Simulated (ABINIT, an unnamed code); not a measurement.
## HgO (P3_121): one start, several treatments of the self-energy

Aim: compare treatments of exchange, screening and correlation for the gap of HgO (P3_121).

Method: PBEsol and many-body steps on it, plane waves, in ABINIT 10.8.3.

## 1. Set-up

Symmetry: P3_121, No. 152, trigonal system. The conventional cell has a = 3.615 Å, b = 3.615 Å, c = 8.835 Å, α = 90.00°, β = 90.00°, γ = 120.00°. Hg has 2 O at 2.06 Å nearest. Nearest to O lie 2 Hg at 2.06 Å. Farther neighbours and most contacts between anions are not listed.

The cell and positions are those that the Materials Project relaxed with its own functionals (PBE, PBE+U or r2SCAN), kept fixed. Spin-orbit coupling is left out unless a step names it.

## 2. Empty states on the mesh, 3×3×2 mesh, 369 bands

This step: ABINIT 10.8.3; DFT, PBEsol, plane waves, norm-conserving pseudopotentials.

The sums over transitions need many empty states on a uniform mesh; this step solves for them.

run.abi reads:

```
acell 3*1.0 Angstrom
rprim 
  3.614986260917 0.000000000021 0.000000000000
  -1.807493130477 3.130669936275 0.000000000000
  0.000000000000 0.000000000000 8.835367634000
ntypat 2
znucl 80 8
natom 6
typat 1 1 1 2 2 2
xred 
  0.240272300000 0.240272300000 0.500000000000
  0.000000000000 0.759727700000 0.166666666667
  0.759727700000 -0.000000000000 0.833333333333
  0.540606440000 0.540606440000 0.000000000000
  0.000000000000 0.459393560000 0.666666666667
  0.459393560000 -0.000000000000 0.333333333333
pp_dirpath "pseudos"
pseudos "Hg.upf, O.upf"
ecut 36
ngkpt 3 3 2
nshiftk 1
shiftk 0 0 0
kptopt 1
chksymbreak 0
iscf -2
irdden 1
istwfk *1
nband 369
nbdbuf 32
tolwfr 1e-09
nstep 60
prtvol 0
indata_prefix "in"
outdata_prefix "out"
tmpdata_prefix "tmp"
```

On the command line:

```
OMP_NUM_THREADS=1 mpirun -n 8 abinit run.abi > log
```

Numbers of over 12 decimals in the logs are rounded to 6 here.

The program printed:

```text
.Version 10.8.3 of ABINIT. v10.8.2 released Aug 2026.

 Symmetries : space group P3_1 2 1 (#152); Bravais hP (primitive hexag.)
[... echo of the input left out ...]
== DATASET  1 ==================================================================
-   mpi_nproc: 8, omp_nthreads: 1 (-1 if OMP is not activated)
-    --> not optimal distribution: autoparal keyword recommended in input file <--

--- !DatasetInfo
iteration_state: {dtset: 1, }
dimensions: {natom: 6, nkpt: 6, mband: 369, nsppol: 1, nspinor: 1, nspden: 1, mpw: 6976, }
cutoff_energies: {ecut:  36.0, pawecutdg:  -1.0, }
[...]
4.46183    4.46184    4.48873    4.49882    4.49886    4.54077    4.54104    4.55494
   4.55576    4.55728    4.56712    4.58418    4.59078    4.59814    4.60279    4.60637
   4.61581
 prteigrs : prtvol=0 or 1, do not print more k-points.

== END DATASET(S) ==============================================================
================================================================================

 -outvars: echo values of variables after computation  --------
            nband         369
             nkpt           6
          spgroup         152
 [... the other variables as echoed above ...]

 Calculation completed.
```

The job ended after 2.6 min (8 MPI ranks of Arm Neoverse V2, shared host; peak memory 0.85 GiB; 21 min of CPU time).

This step gave:

```yaml
gap: 1.331 eV
k_of_the_valence_top: 0.3333, 0, 0.5
k_of_the_conduction_bottom: 0, 0, 0
least_direct_gap: 1.362 eV
k_points_computed: 6
lowest_point_of_the_top_converged_band_above_the_valence_top: 111.2540 eV
```

On this mesh the gap is 1.331 eV.

The density comes from a self-consistent run that is not shown.

## 3. Screening, 3×3×2 mesh, 160 bands, screening to 141.5 eV

The RPA dielectric matrix is built and inverted for each q.

This step: RPA screening on PBEsol, plane waves, norm-conserving pseudopotentials.

Edit run.abi of step 2 so:

```diff
@@ -24,10 +24,11 @@
 chksymbreak 0
-iscf -2
-irdden 1
 istwfk *1
-nband 369
-nbdbuf 32
-tolwfr 1e-09
-nstep 60
-prtvol 0
+occopt 1
+irdwfk 1
+optdriver 3
+nband 160
+ecuteps 5.2
+inclvkb 2
+awtr 1
+symchi 1
 indata_prefix "in"
```

The program printed:

```text
.Version 10.8.3 of ABINIT. v10.8.2 released Aug 2026.

 Symmetries : space group P3_1 2 1 (#152); Bravais hP (primitive hexag.)
[... echo of the input left out ...]
== DATASET  1 ==================================================================
-   mpi_nproc: 8, omp_nthreads: 1 (-1 if OMP is not activated)

--- !DatasetInfo
iteration_state: {dtset: 1, }
dimensions: {natom: 6, nkpt: 6, mband: 160, nsppol: 1, nspinor: 1, nspden: 1, mpw: 6976, }
cutoff_energies: {ecut:  36.0, pawecutdg:  -1.0, }
electrons: {nelect:   7.80000000E+01, charge:   0.00000000E+00, occopt:   1.00000000E+00, tsmear:   1.00000000E-02, }

 SCREENING: Calculation of the susceptibility and dielectric matrices

 Based on a program developped by R.W. Godby, V. Olevano, G. Onida, and L. Reining.
 Incorporated in ABINIT by V. Olevano, G.-M. Rignanese, and M. Torrent.
.Using double precision arithmetic ; gwpc =  8

[... cell and pseudopotentials left out ...]
--------------------------------------------------------------------------------

 ==== K-mesh for the wavefunctions ====
 Number of points in the irreducible wedge :     6
[... list of points left out ...]
 Together with  6 symmetry operations and time-reversal symmetry
 yields    18 points in the full Brillouin Zone.

 ==== Q-mesh for the screening function ====
 Number of points in the irreducible wedge :     6
[... list of points left out ...]
 Together with  6 symmetry operations and time-reversal symmetry
 yields    18 points in the full Brillouin Zone.

 setmesh: FFT mesh size selected  =    25x   25x   72
          total number of points  =        45000

 vcoul_init : cutoff-mode = AUXILIARY_FUNCTION
 q-points for optical limit:   1
     1)      0.000010    0.000020    0.000030

- screening: taking advantage of time-reversal symmetry
- Maximum band index for partially occupied states nbvw = 39
- Remaining bands to be divided among processors   nbcw = 121
- Number of bands treated by each node ~15

 Number of electrons calculated from density =   78.0000; Expected =   78.0000
 average of density, n =  0.115592
 r_s =    1.2735
 omega_plasma =   32.7960 [eV]

 calculating chi0 at frequencies [eV] :
  1    0.000000E+00    0.000000E+00
  2    0.000000E+00    3.279596E+01

--------------------------------------------------------------------------------
  q-point number  1        q = ( 0.000000, 0.000000, 0.000000) [r.l.u.]
--------------------------------------------------------------------------------
[... chi0 elements left out ...]
 For q-point:  0.000010 0.000020 0.000030
  dielectric constant =   5.6527
  dielectric constant without local fields =   6.6897

  Average fulfillment of the sum rule on Im[epsilon] for q-point    1 :     65.37  [%]
[... wings left out ...]
  q-point number  2        q = ( 0.333333, 0.000000, 0.000000) [r.l.u.]
--------------------------------------------------------------------------------
[... chi0 elements left out ...]
  Average fulfillment of the sum rule on Im[epsilon] for q-point    2 :     66.21  [%]

 [... 4 further q-points ...]
```

Wall time 62 s (8 MPI ranks); peak memory 3.2 GiB; 8.2 min of CPU time.

This step gave:

```
ε∞ with local fields, on this mesh, along the program's q direction : 5.653
the same without local fields                                       : 6.690
plasma frequency                                                    : 32.80 eV
plane waves in the screening matrix                                 : 413
```

Local fields lower ε∞ by 16 %. On a Γ-centred mesh this coarse the value itself is usually too large, while a short band sum pulls it down.

## 4. G0W0, Godby-Needs plasmon pole

The self-energy is evaluated for the states that the input lists, and the levels follow from it, in one-shot runs by the linearised quasiparticle equation.

This step: G0W0 on PBEsol, plane waves, norm-conserving pseudopotentials.

Edit run.abi of step 3 so:

```diff
@@ -27,8 +27,17 @@
 irdwfk 1
-optdriver 3
+optdriver 4
 nband 160
+gwcalctyp 0
+ecutsigx 36
+symsigma 1
+nkptgw 2
+kptgw 
+  0.3333333333 0.0000000000 0.5000000000
+  0.0000000000 0.0000000000 0.0000000000
+bdgw 
+  38 41
+  38 42
 ecuteps 5.2
-inclvkb 2
-awtr 1
-symchi 1
+irdscr 1
+ppmodel 1
 indata_prefix "in"
```

The program printed:

```text
.Version 10.8.3 of ABINIT. v10.8.2 released Aug 2026.

 Symmetries : space group P3_1 2 1 (#152); Bravais hP (primitive hexag.)
[... echo of the input left out ...]
== DATASET  1 ==================================================================
-   mpi_nproc: 8, omp_nthreads: 1 (-1 if OMP is not activated)

--- !DatasetInfo
iteration_state: {dtset: 1, }
dimensions: {natom: 6, nkpt: 6, mband: 160, nsppol: 1, nspinor: 1, nspden: 1, mpw: 6976, }
cutoff_energies: {ecut:  36.0, pawecutdg:  -1.0, }
electrons: {nelect:   7.80000000E+01, charge:   0.00000000E+00, occopt:   1.00000000E+00, tsmear:   1.00000000E-02, }

 SIGMA: Calculation of the GW corrections

 Based on a program developped by R.W. Godby, V. Olevano, G. Onida, and L. Reining.
 Incorporated in ABINIT by V. Olevano, G.-M. Rignanese, and M. Torrent.
.Using double precision arithmetic ; gwpc =  8

[... cell and pseudopotentials left out ...]
--------------------------------------------------------------------------------

 ==== K-mesh for the wavefunctions ====
 Number of points in the irreducible wedge :     6
[... list of points left out ...]
 Together with  6 symmetry operations and time-reversal symmetry
 yields    18 points in the full Brillouin Zone.

 ==== Q-mesh for screening function ====
 Number of points in the irreducible wedge :     6
[... list of points left out ...]
 Together with  6 symmetry operations and time-reversal symmetry
 yields    18 points in the full Brillouin Zone.

 vcoul_init : cutoff-mode = AUXILIARY_FUNCTION
 q-points for optical limit:   1
     1)      0.000010    0.000020    0.000030
 setmesh: FFT mesh size selected  =    32x   32x   96
          total number of points  =        98304

 Number of electrons calculated from density =   78.0000; Expected =   78.0000
 average of density, n =  0.115592
 r_s =    1.2735
 omega_plasma =   32.7960 [eV]

 === KS Band Gaps ===
  >>>> For spin  1
   Minimum direct gap =   1.3621 [eV], located at k-point      :   0.0000  0.0000  0.0000
   Fundamental gap    =   1.3316 [eV], Top of valence bands at :   0.3333  0.0000  0.5000
                                       Bottom of conduction at :   0.0000  0.0000  0.0000
 SIGMA fundamental parameters:
 PLASMON POLE MODEL  1
 number of plane-waves for SigmaX                 6939
 number of plane-waves for SigmaC and W            413
 number of plane-waves for wavefunctions          6939
 number of bands                                   160
 number of independent spin polarizations            1
 number of spinorial components                      1
 number of k-points in IBZ                           6
 number of q-points in IBZ                           6
 number of symmetry operations                       6
 number of k-points in BZ                           18
 number of q-points in BZ                           18
 number of frequencies for dSigma/dE                 9
 frequency step for dSigma/dE [eV]                0.25
 number of omega for Sigma on real axis              0
 max omega for Sigma on real axis  [eV]           0.00
 zcut for avoiding poles [eV]                     0.10

 EPSILON^-1 parameters (SCR file):
 dimension of the eps^-1 matrix on file            413
 dimension of the eps^-1 matrix used               413
 number of plane-waves for wavefunctions          6939
 number of bands                                   160
 number of q-points in IBZ                           6
 number of frequencies                               2
 number of real frequencies                          1
 number of imag frequencies                          1

 matrix elements of self-energy operator (all in [eV])

 Perturbative Calculation

--- !SelfEnergy_ee
iteration_state: {dtset: 1, }
kpoint     : [   0.333,    0.000,    0.500, ]
spin       : 1
KS_gap     :    2.959
QP_gap     :    4.094
Delta_QP_KS:    1.135
data: !SigmaeeData |
     Band     E0 <VxcDFT>   SigX SigC(E0)      Z dSigC/dE  Sig(E)    E-E0       E
       38   4.864 -19.910 -24.440   4.668   0.782  -0.278 -19.801   0.108   4.972
       39   5.468 -20.469 -24.876   4.619   0.784  -0.276 -20.303   0.166   5.634
       40   8.426 -17.785 -13.726  -2.458   0.813  -0.230 -16.484   1.302   9.728
       41   8.630 -16.635 -12.648  -2.507   0.815  -0.227 -15.428   1.206   9.837

--- !SelfEnergy_ee
iteration_state: {dtset: 1, }
kpoint     : [   0.000,    0.000,    0.000, ]
spin       : 1
KS_gap     :    1.362
QP_gap     :    2.351
Delta_QP_KS:    0.989
data: !SigmaeeData |
     Band     E0 <VxcDFT>   SigX SigC(E0)      Z dSigC/dE  Sig(E)    E-E0       E
       38   5.437 -20.565 -25.239   4.950   0.776  -0.289 -20.351   0.214   5.651
       39   5.437 -20.565 -25.239   4.950   0.776  -0.289 -20.351   0.214   5.651
       40   6.799 -20.737 -18.625  -0.612   0.802  -0.247 -19.535   1.203   8.002
       41   8.898 -16.825 -12.687  -2.644   0.816  -0.226 -15.606   1.219  10.118
       42   8.898 -16.825 -12.687  -2.644   0.816  -0.226 -15.606   1.219  10.118

== END DATASET(S) ==============================================================
================================================================================

 -outvars: echo values of variables after computation  --------
           etotal      0.0000000000E+00
            nband         160
             nkpt           6
          spgroup         152
 [... the other variables as echoed above ...]

 Calculation completed.
```

Elapsed: 14 s, on 8 MPI ranks; peak memory 2 GiB; 1.9 min of CPU time.

Numbers from this step:

- G0W0 gap on the points computed: 2.351 eV
- starting gap on the mesh: 1.331 eV
- k of the valence top: 0, 0, 0
- k of the conduction bottom: 0, 0, 0
- Z at the valence top: 0.776
- Z at the conduction bottom: 0.802
- least direct G0W0 gap on the computed points: 2.351 eV

The gap on the mesh goes from 1.33 eV to 2.35 eV, a correction of +1.02 eV.

## 5. G0W0, von der Linden-Horsch plasmon pole

Edit run.abi of step 4 so:

```diff
@@ -41,3 +41,3 @@
 irdscr 1
-ppmodel 1
+ppmodel 3
 indata_prefix "in"
```

The program printed:

```text
.Version 10.8.3 of ABINIT. v10.8.2 released Aug 2026.

 Symmetries : space group P3_1 2 1 (#152); Bravais hP (primitive hexag.)
[... echo of the input left out ...]
== DATASET  1 ==================================================================
-   mpi_nproc: 8, omp_nthreads: 1 (-1 if OMP is not activated)

--- !DatasetInfo
iteration_state: {dtset: 1, }
dimensions: {natom: 6, nkpt: 6, mband: 160, nsppol: 1, nspinor: 1, nspden: 1, mpw: 6976, }
cutoff_energies: {ecut:  36.0, pawecutdg:  -1.0, }
electrons: {nelect:   7.80000000E+01, charge:   0.00000000E+00, occopt:   1.00000000E+00, tsmear:   1.00000000E-02, }

 SIGMA: Calculation of the GW corrections

 Based on a program developped by R.W. Godby, V. Olevano, G. Onida, and L. Reining.
 Incorporated in ABINIT by V. Olevano, G.-M. Rignanese, and M. Torrent.
.Using double precision arithmetic ; gwpc =  8

[... cell and pseudopotentials left out ...]
--------------------------------------------------------------------------------

 ==== K-mesh for the wavefunctions ====
 Number of points in the irreducible wedge :     6
[... list of points left out ...]
 Together with  6 symmetry operations and time-reversal symmetry
 yields    18 points in the full Brillouin Zone.

 ==== Q-mesh for screening function ====
 Number of points in the irreducible wedge :     6
[... list of points left out ...]
 Together with  6 symmetry operations and time-reversal symmetry
 yields    18 points in the full Brillouin Zone.

 vcoul_init : cutoff-mode = AUXILIARY_FUNCTION
 q-points for optical limit:   1
     1)      0.000010    0.000020    0.000030
 setmesh: FFT mesh size selected  =    32x   32x   96
          total number of points  =        98304

 Number of electrons calculated from density =   78.0000; Expected =   78.0000
[...]
number of omega for Sigma on real axis              0
 max omega for Sigma on real axis  [eV]           0.00
 zcut for avoiding poles [eV]                     0.10

 EPSILON^-1 parameters (SCR file):
 dimension of the eps^-1 matrix on file            413
 dimension of the eps^-1 matrix used               413
 number of plane-waves for wavefunctions          6939
 number of bands                                   160
 number of q-points in IBZ                           6
 number of frequencies                               2
 number of real frequencies                          1
 number of imag frequencies                          1

 matrix elements of self-energy operator (all in [eV])

 Perturbative Calculation

--- !SelfEnergy_ee
iteration_state: {dtset: 1, }
kpoint     : [   0.333,    0.000,    0.500, ]
spin       : 1
KS_gap     :    2.959
QP_gap     :    4.180
Delta_QP_KS:    1.221
data: !SigmaeeData |
     Band     E0 <VxcDFT>   SigX SigC(E0)      Z dSigC/dE  Sig(E)    E-E0       E
       38   4.864 -19.910 -24.440   4.452   0.854  -0.171 -19.977  -0.067   4.797
       39   5.468 -20.469 -24.876   4.451   0.853  -0.172 -20.431   0.038   5.506
       40   8.426 -17.785 -13.726  -2.620   0.875  -0.143 -16.526   1.259   9.686
[...]
--- !SelfEnergy_ee
iteration_state: {dtset: 1, }
kpoint     : [   0.000,    0.000,    0.000, ]
spin       : 1
KS_gap     :    1.362
QP_gap     :    2.510
Delta_QP_KS:    1.148
data: !SigmaeeData |
     Band     E0 <VxcDFT>   SigX SigC(E0)      Z dSigC/dE  Sig(E)    E-E0       E
[...]
41   8.898 -16.825 -12.687  -2.792   0.877  -0.140 -15.644   1.180  10.079
       42   8.898 -16.825 -12.687  -2.792   0.877  -0.140 -15.644   1.180  10.079

== END DATASET(S) ==============================================================
================================================================================

 -outvars: echo values of variables after computation  --------
           etotal      0.0000000000E+00
            nband         160
             nkpt           6
          spgroup         152
 [... the other variables as echoed above ...]

 Calculation completed.
```

It took 8.5 s on 8 MPI ranks; peak memory 1.6 GiB; 67 s of CPU time.

This step gave:

| Property | Result |
| --- | --- |
| G0W0 gap on the points computed | 2.510 eV |
| starting gap on the mesh | 1.331 eV |
| k of the valence top | 0, 0, 0 |
| k of the conduction bottom | 0, 0, 0 |
| Z at the valence top | 0.847 |
| Z at the conduction bottom | 0.864 |
| least direct G0W0 gap on the computed points | 2.510 eV |

Against G0W0 in ABINIT (3×3×2 mesh, 160 bands, screening to 141.5 eV, Godby-Needs plasmon pole), the gap moves by +0.159 eV.

(Continued in part 2 of 2.)

[Paths, hosts, dates, memory and timing lines, banners, echoed tables and standing remarks are left out of the program output.]

[Logs are printed without paths, hosts, clocks, repeated set-up lines and the standing remarks that a program may print on its own settings, such as how far it seeks lower states.]

[Runs of the session that timed out or met a known fault of the program may be left out.]

[Hosts, paths, dates, database ids (printed as entryN), source tags and the programs' standing remarks are cut or masked in the printed files.]

[G0W0 gaps are taken among the corrected bands and points alone; a level outside them can change the order at an edge.]

[Where the unnamed code stands beside ABINIT at settings called matched, ABINIT's density can come from a denser mesh and the files from another edition; pairs whose starting gaps differed by over 0.03 eV were left out, so agreement reads better than it is.]
